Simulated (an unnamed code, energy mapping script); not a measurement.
# EuO in the rock-salt structure: energy mapping under PBE+U (6 eV), part 2 of 2

Wanted: the magnetic order of EuO in the rock-salt structure, its couplings and an estimate of its ordering temperature, by PBE+U (6 eV).

PBE with U = 6 eV on Eu f, ortho-atomic projectors; plane waves, U on orthogonalised atomic orbitals unless named otherwise, collinear spin, no spin–orbit coupling.

So far. Step 9 (Parallel start in cell C (6 atoms)): The run ends ferromagnetic. For each magnetic atom its energy differs from the parallel run of the first cell by -0.22 meV, an error that one common reference would have brought in. Step 10 (Run 6 (uncompensated ++−; cell C, 6 atoms)): The run ends ferrimagnetic, 13.85 meV a magnetic atom above the parallel order of its cell.

## Step 11: Order 7: parallel, cell D of 6 atoms

This run holds the same structure in another cell (c 8.190 → 8.972 Å, α 102.9 → 90.0°, β 102.9 → 90.0°, γ 90.0 → 120.0°).

input.yaml reads:

```yaml
crystal:
  lattice:
    - [0.0, 2.58989784, 2.58989784]
    - [-2.58989784, 0.0, -2.58989784]
    - [-5.17979568, -5.17979568, 5.17979568]
  atoms:
    - { symbol: Eu, position: [0.0, 0.0, 0.0], spin: 7.0 }
    - { symbol: Eu, position: [0.333333333, 0.666666667, 0.666666667], spin: 7.0 }
    - { symbol: Eu, position: [0.666666667, 0.333333333, 0.333333333], spin: 7.0 }
    - { symbol: O, position: [0.666666667, 0.333333333, 0.833333333] }
    - { symbol: O, position: [0.0, 0.0, 0.5] }
    - { symbol: O, position: [0.333333333, 0.666666667, 0.166666667] }
magnetization:
  spin_polarized: true
kpoints:
  mp_grid: { grid: [8, 8, 3] }
hamiltonian:
  xc: pbe
  hubbard:
    sites:
      - { species: Eu, l: f, u_eff: 6.0 }
      - { site: 0, l: f, u_eff: 6.0, starting_ns: [{ spin: up, occupation_matrix: eu1_major }, { spin: down, occupation_matrix: eu1_minor }] }
      - { site: 1, l: f, u_eff: 6.0, starting_ns: [{ spin: up, occupation_matrix: eu1_major }, { spin: down, occupation_matrix: eu1_minor }] }
      - { site: 2, l: f, u_eff: 6.0, starting_ns: [{ spin: up, occupation_matrix: eu1_major }, { spin: down, occupation_matrix: eu1_minor }] }
    projectors: ortho-atomic
    occupation_matrices:
      eu1_major:
        matrix:
          - [0.99, 0.0, 0.0, 0.0, 0.0, 0.0, 0.0]
          - [0.0, 0.992, 0.0, 0.0, 0.0, 0.002, 0.0]
          - [0.0, 0.0, 0.992, 0.0, 0.0, 0.0, -0.002]
          - [0.0, 0.0, 0.0, 0.994, 0.0, 0.0, 0.0]
          - [0.0, 0.0, 0.0, 0.0, 0.987, 0.0, 0.0]
          - [0.0, 0.002, 0.0, 0.0, 0.0, 0.991, 0.0]
          - [0.0, 0.0, -0.002, 0.0, 0.0, 0.0, 0.991]
      eu1_minor:
        matrix:
          - [0.004, 0.0, 0.0, 0.0, 0.0, 0.0, 0.0]
          - [0.0, 0.003, 0.0, 0.0, 0.0, -0.001, 0.0]
          - [0.0, 0.0, 0.003, 0.0, 0.0, 0.0, 0.001]
          - [0.0, 0.0, 0.0, 0.002, 0.0, 0.0, 0.0]
          - [0.0, 0.0, 0.0, 0.0, 0.001, 0.0, 0.0]
          - [0.0, -0.001, 0.0, 0.0, 0.0, 0.003, 0.0]
          - [0.0, 0.0, 0.001, 0.0, 0.0, 0.0, 0.003]
scf:
  occupations: { method: fermi_dirac, width: 0.05 }
output:
  eigenvalues: true
```

Command:

```
$ dft run input.yaml --threads 4 --pin off --max-ram 8192MiB --backend cpu --events-out ev --progress --plain --runs-dir out
```

It took 46 s on 4 threads of Arm Neoverse N1, shared host; peak memory 0.84 GiB; 2.4 min of CPU time.

The run ends ferromagnetic. For each magnetic atom its energy differs from the parallel run of the first cell by -0.31 meV, an error that one common reference would have brought in.

## Step 12: Order 8: uncompensated ++−, cell D of 6 atoms

This order reverses 4 of the 12 neighbours at 3.66 Å, 4 of the 6 neighbours at 5.18 Å and 12 of the 24 neighbours at 6.34 Å, counted for an average magnetic atom.

Changes to input.yaml since step 11:

```diff
@@ -8,3 +8,3 @@
     - { symbol: Eu, position: [0.333333333, 0.666666667, 0.666666667], spin: 7.0 }
-    - { symbol: Eu, position: [0.666666667, 0.333333333, 0.333333333], spin: 7.0 }
+    - { symbol: Eu, position: [0.666666667, 0.333333333, 0.333333333], spin: -7.0 }
     - { symbol: O, position: [0.666666667, 0.333333333, 0.833333333] }
@@ -23,3 +23,3 @@
       - { site: 1, l: f, u_eff: 6.0, starting_ns: [{ spin: up, occupation_matrix: eu1_major }, { spin: down, occupation_matrix: eu1_minor }] }
-      - { site: 2, l: f, u_eff: 6.0, starting_ns: [{ spin: up, occupation_matrix: eu1_major }, { spin: down, occupation_matrix: eu1_minor }] }
+      - { site: 2, l: f, u_eff: 6.0, starting_ns: [{ spin: up, occupation_matrix: eu1_minor }, { spin: down, occupation_matrix: eu1_major }] }
     projectors: ortho-atomic
```

Run time: 55 s. Hardware: 4 threads; peak memory 0.86 GiB; 2.8 min of CPU time.

The run ends ferrimagnetic, 12.54 meV a magnetic atom above the parallel order of its cell.

## Step 13: Parallel start in cell E (6 atoms)

This run holds the same structure in another cell (b 3.663 → 5.180 Å, c 8.972 → 6.344 Å, α 90.0 → 114.1°, β 90.0 → 106.8°, γ 120.0 → 90.0°).

input.yaml reads:

```yaml
crystal:
  lattice:
    - [0.0, -2.58989784, -2.58989784]
    - [-5.17979568, 0.0, 0.0]
    - [2.58989784, 5.17979568, -2.58989784]
  atoms:
    - { symbol: Eu, position: [0.666666667, 0.666666667, 0.333333333], spin: 7.0 }
    - { symbol: Eu, position: [0.333333333, 0.333333333, 0.666666667], spin: 7.0 }
    - { symbol: Eu, position: [0.0, 0.0, 0.0], spin: 7.0 }
    - { symbol: O, position: [0.666666667, 0.166666667, 0.333333333] }
    - { symbol: O, position: [0.333333333, 0.833333333, 0.666666667] }
    - { symbol: O, position: [0.0, 0.5, 0.0] }
magnetization:
  spin_polarized: true
kpoints:
  mp_grid: { grid: [7, 7, 7] }
hamiltonian:
  xc: pbe
  hubbard:
    sites:
      - { species: Eu, l: f, u_eff: 6.0 }
      - { site: 0, l: f, u_eff: 6.0, starting_ns: [{ spin: up, occupation_matrix: eu1_major }, { spin: down, occupation_matrix: eu1_minor }] }
      - { site: 1, l: f, u_eff: 6.0, starting_ns: [{ spin: up, occupation_matrix: eu1_major }, { spin: down, occupation_matrix: eu1_minor }] }
      - { site: 2, l: f, u_eff: 6.0, starting_ns: [{ spin: up, occupation_matrix: eu1_major }, { spin: down, occupation_matrix: eu1_minor }] }
    projectors: ortho-atomic
    occupation_matrices:
      eu1_major:
        matrix:
          - [0.99, 0.0, 0.0, 0.0, 0.0, 0.0, 0.0]
          - [0.0, 0.992, 0.0, 0.0, 0.0, 0.002, 0.0]
          - [0.0, 0.0, 0.992, 0.0, 0.0, 0.0, -0.002]
          - [0.0, 0.0, 0.0, 0.994, 0.0, 0.0, 0.0]
          - [0.0, 0.0, 0.0, 0.0, 0.987, 0.0, 0.0]
          - [0.0, 0.002, 0.0, 0.0, 0.0, 0.991, 0.0]
          - [0.0, 0.0, -0.002, 0.0, 0.0, 0.0, 0.991]
      eu1_minor:
        matrix:
          - [0.004, 0.0, 0.0, 0.0, 0.0, 0.0, 0.0]
          - [0.0, 0.003, 0.0, 0.0, 0.0, -0.001, 0.0]
          - [0.0, 0.0, 0.003, 0.0, 0.0, 0.0, 0.001]
          - [0.0, 0.0, 0.0, 0.002, 0.0, 0.0, 0.0]
          - [0.0, 0.0, 0.0, 0.0, 0.001, 0.0, 0.0]
          - [0.0, -0.001, 0.0, 0.0, 0.0, 0.003, 0.0]
          - [0.0, 0.0, 0.001, 0.0, 0.0, 0.0, 0.003]
scf:
  occupations: { method: fermi_dirac, width: 0.05 }
output:
  eigenvalues: true
```

The job ended after 1.8 min (4 threads; peak memory 1.2 GiB).

The run ends ferromagnetic. For each magnetic atom its energy differs from the parallel run of the first cell by -0.39 meV, an error that one common reference would have brought in.

## Step 14: Order 10: uncompensated ++−, cell E of 6 atoms

This order reverses 6.67 of the 12 neighbours at 3.66 Å, 2.67 of the 6 neighbours at 5.18 Å and 8 of the 24 neighbours at 6.34 Å, counted for an average magnetic atom.

Changes to input.yaml since step 13:

```diff
@@ -8,3 +8,3 @@
     - { symbol: Eu, position: [0.333333333, 0.333333333, 0.666666667], spin: 7.0 }
-    - { symbol: Eu, position: [0.0, 0.0, 0.0], spin: 7.0 }
+    - { symbol: Eu, position: [0.0, 0.0, 0.0], spin: -7.0 }
     - { symbol: O, position: [0.666666667, 0.166666667, 0.333333333] }
@@ -23,3 +23,3 @@
       - { site: 1, l: f, u_eff: 6.0, starting_ns: [{ spin: up, occupation_matrix: eu1_major }, { spin: down, occupation_matrix: eu1_minor }] }
-      - { site: 2, l: f, u_eff: 6.0, starting_ns: [{ spin: up, occupation_matrix: eu1_major }, { spin: down, occupation_matrix: eu1_minor }] }
+      - { site: 2, l: f, u_eff: 6.0, starting_ns: [{ spin: up, occupation_matrix: eu1_minor }, { spin: down, occupation_matrix: eu1_major }] }
     projectors: ortho-atomic
```

The job ended after 82 s (4 threads; peak memory 1.2 GiB).

The run ends ferrimagnetic, 17.94 meV a magnetic atom above the parallel order of its cell.

## Step 15: From energies to couplings

Each energy difference is a sum of couplings weighted by the pairs that the order reverses. A few near shells are fitted to the differences by least squares. Energies are those extrapolated to zero occupation width, not the free energies F.

The orders side by side; each is measured from the parallel order in the same cell and on the same mesh:

| order | atoms | energy (meV a magnetic atom) | moments (μB) | moments kept as typed | opposed neighbours at 3.66, 5.18, 6.34 Å |
| --- | --- | --- | --- | --- | --- |
| parallel in cell A | 4 | 0.00 | 6.77 | yes | 0, 0, 0 |
| compensated +− in cell A | 4 | 19.30 | 6.76 | yes | 8, 0, 16 |
| parallel in cell B | 4 | 0.00 | 6.77 | yes | 0, 0, 0 |
| compensated +− in cell B | 4 | 18.43 | 6.76 | yes | 6, 6, 12 |
| parallel in cell C | 6 | 0.00 | 6.77 | yes | 0, 0, 0 |
| uncompensated ++− in cell C | 6 | 13.85 | 6.76 to 6.77 | yes | 5.33, 1.33, 16 |
| parallel in cell D | 6 | 0.00 | 6.77 | yes | 0, 0, 0 |
| uncompensated ++− in cell D | 6 | 12.54 | 6.76 | yes | 4, 4, 12 |
| parallel in cell E | 6 | 0.00 | 6.77 | yes | 0, 0, 0 |
| uncompensated ++− in cell E | 6 | 17.94 | 6.76 to 6.77 | yes | 6.67, 2.67, 8 |

The Heisenberg fit (each pair counts twice, positive J is ferromagnetic):

| pair | distance (Å) | neighbours | J (meV) |
| --- | --- | --- | --- |
| Eu–Eu | 3.66 | 12 | 1.19 |
| Eu–Eu | 5.18 | 6 | 0.336 |
| Eu–Eu | 6.34 | 24 | 0.00521 |
| Eu–Eu | 7.33 | 12 | 0.0116 |

Adding the shell at 8.19 Å gives 1.2, 0.33, 0.0037, 0.013 and 0.0072 meV and a mean-field temperature of 129 K, an exact solve that tests nothing.

In mean field these couplings order at 128 K, at q = 0 (the pattern repeats with the chemical cell).

## Step 16: Monte Carlo

Mean field ignores fluctuations and overstates the ordering temperature, so the model is also sampled. The heat capacity peaks where order sets in.

Classical unit spins with these couplings on 8×8×8 copies of a cell that holds the lowest order (512 spins), heat-bath sweeps, cooled from random directions, 831 sweeps to settle and 2493 measured at each temperature, averaged over 4 runs.

| T (K) | order along the lowest pattern | net moment | heat capacity (k_B a spin) |
| --- | --- | --- | --- |
| 15.4 | 0.95 | 0.95 | 1.08 |
| 26.4 | 0.91 | 0.91 | 1.08 |
| 42.8 | 0.85 | 0.85 | 1.14 |
| 53.7 | 0.81 | 0.81 | 1.26 |
| 64.7 | 0.75 | 0.75 | 1.39 |
| 81.1 | 0.65 | 0.65 | 1.75 |
| 92.0 | 0.55 | 0.55 | 1.90 |
| 103 | 0.40 | 0.40 | 2.23 |
| 114 | 0.21 | 0.21 | 1.05 |
| 130 | 0.12 | 0.12 | 0.37 |
| 141 | 0.10 | 0.10 | 0.25 |

The smoothed heat capacity peaks at 100 K.

## Step 17: What came out

| Property | Result |
| --- | --- |
| lowest order tried | parallel |
| largest fitted value, Eu–Eu at 3.66 Å | 1.19 meV |
| ordering temperature, mean field | 128 K |
| heat-capacity peak, Monte Carlo | 100 K |

What this shows: Of the orders tried, EuO in the rock-salt structure prefers parallel moments under PBE+U (6 eV), and the heat capacity of the fitted model peaks near 100 K (Monte Carlo, classical spins). The largest fitted coupling is the Eu–Eu pair at 3.66 Å, ferromagnetic at 1.2 meV, across a ligand at about 90°. The orders also reverse pairs at 8.19 Å, which are not fitted, so the fitted values hold their part too. With 5 differences for 4 couplings the fit misses by 0.088 meV at most, a small part of the spread. In the fitted orders moments change by up to 0.22 % against the parallel run of the same cell, so their size stays put. Monte Carlo puts the peak at 0.78 of the mean-field temperature, since mean field leaves out fluctuations. In tests on simple cubic and body-centred models such peaks lay 5 to 6 % under the bulk value. The parallel order holds 7 μB a magnetic atom, spin 3.5; the common factor (S+1)/S would raise the classical 100 K to 129 K, a correction that often overshoots. The classical value and the one scaled by (S+1)/S differ by a factor of 1.3, so closeness of either to the measured temperature is partly a matter of convention. The cell was built from a prototype and relaxed; a distortion that needs a larger cell, or another structure that the compound may prefer, is not captured.

Computed beside measured:

| quantity | measured | PBE (U 6 eV) | PBE+U (6 eV), Monte Carlo | PBE+U (6 eV), Monte Carlo × (S+1)/S |
| --- | --- | --- | --- | --- |
| lattice constant a (Å) | 5.144 | 5.180 (+0.7 %) | - | - |
| ordering temperature (spin model) (K) | 69 | - | 100 (+45.5 %) | 129 (+87.1 %) |

Measured values from arxiv:0903.1632 (2009) and arxiv:1611.07465 (2016).

Verdict: The lattice constant a is off by +0.7 %. The ordering temperature is off by +45.5 % at PBE+U (6 eV), Monte Carlo: a clear miss. The grades are ours: good and fair within 0.7 and 1.5 % for the lattice constant a. Zero-point motion and thermal expansion (measured at up to 300 K) are not in the computed lattice constants.

[Logs and program files are shortened in this print: banners, set-up blocks, solver, clock and traceback lines can be left out without a mark of their own.]

[Logs are printed without paths, hosts, clocks, repeated set-up lines and the standing remarks that a program may print on its own settings, such as how far it seeks lower states.]

[Hosts, paths, dates, database ids (printed as entryN), source tags and the programs' standing remarks are cut or masked in the printed files.]

[Where a cell is said to come from a database of computed structures, the database is the Materials Project.]
